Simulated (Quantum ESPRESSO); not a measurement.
# Calculated records

**Optical response of MgS (Niningerite)**

The structure is cubic, space group Fm-3m (No. 225). Conventional cell: a = 5.203 Å, b = 5.203 Å, c = 5.203 Å, α = 90.00°, β = 90.00°, γ = 90.00°. Nearest to S lie 6 Mg at 2.60 Å. Mg has 6 S at 2.60 Å nearest. Farther neighbours and most contacts between anions are not listed.

* method: DFT, PBE, plane waves with norm-conserving potentials (PseudoDojo), scalar-relativistic, independent-particle optical response without local fields and without the non-local commutator (and 2 further levels or steps)
* program: Quantum ESPRESSO 7.5
* settings of one run: response mesh 12×12×12, line width 0.2 eV, cutoff 90 Ry
* cost: 4 runs, 7.3 min in all on 4 MPI ranks of Arm Neoverse V2, shared host (the runs of this entry)
* notes: Excitons and phonon-assisted transitions are missing, and so are local fields; PBE gaps are as a rule too small, which pulls the onset down and ε∞ up. epsilon.x leaves out the commutator of the non-local potential, so its intensities are off, as a rule too high.
* electronic dielectric constant ε∞, mean over x, y and z (by symmetry where fewer were run) (independent particles): 6.81
* main peak of Im epsilon, first axis: 6.21 eV

At this level (PBE, independent particles) MgS has ε∞ = 6.81 and n = 2.63 at 1550 nm, and Im ε peaks at 6.2 eV. Distinct maxima of Im ε, read by a parabola through the highest points, lie at 5.78 eV (17), 6.21 eV (22), 6.90 eV (12) and 7.45 eV (12).

[Hosts, paths, dates, database ids (printed as entryN), source tags and the programs' standing remarks are cut or masked in the printed files.]
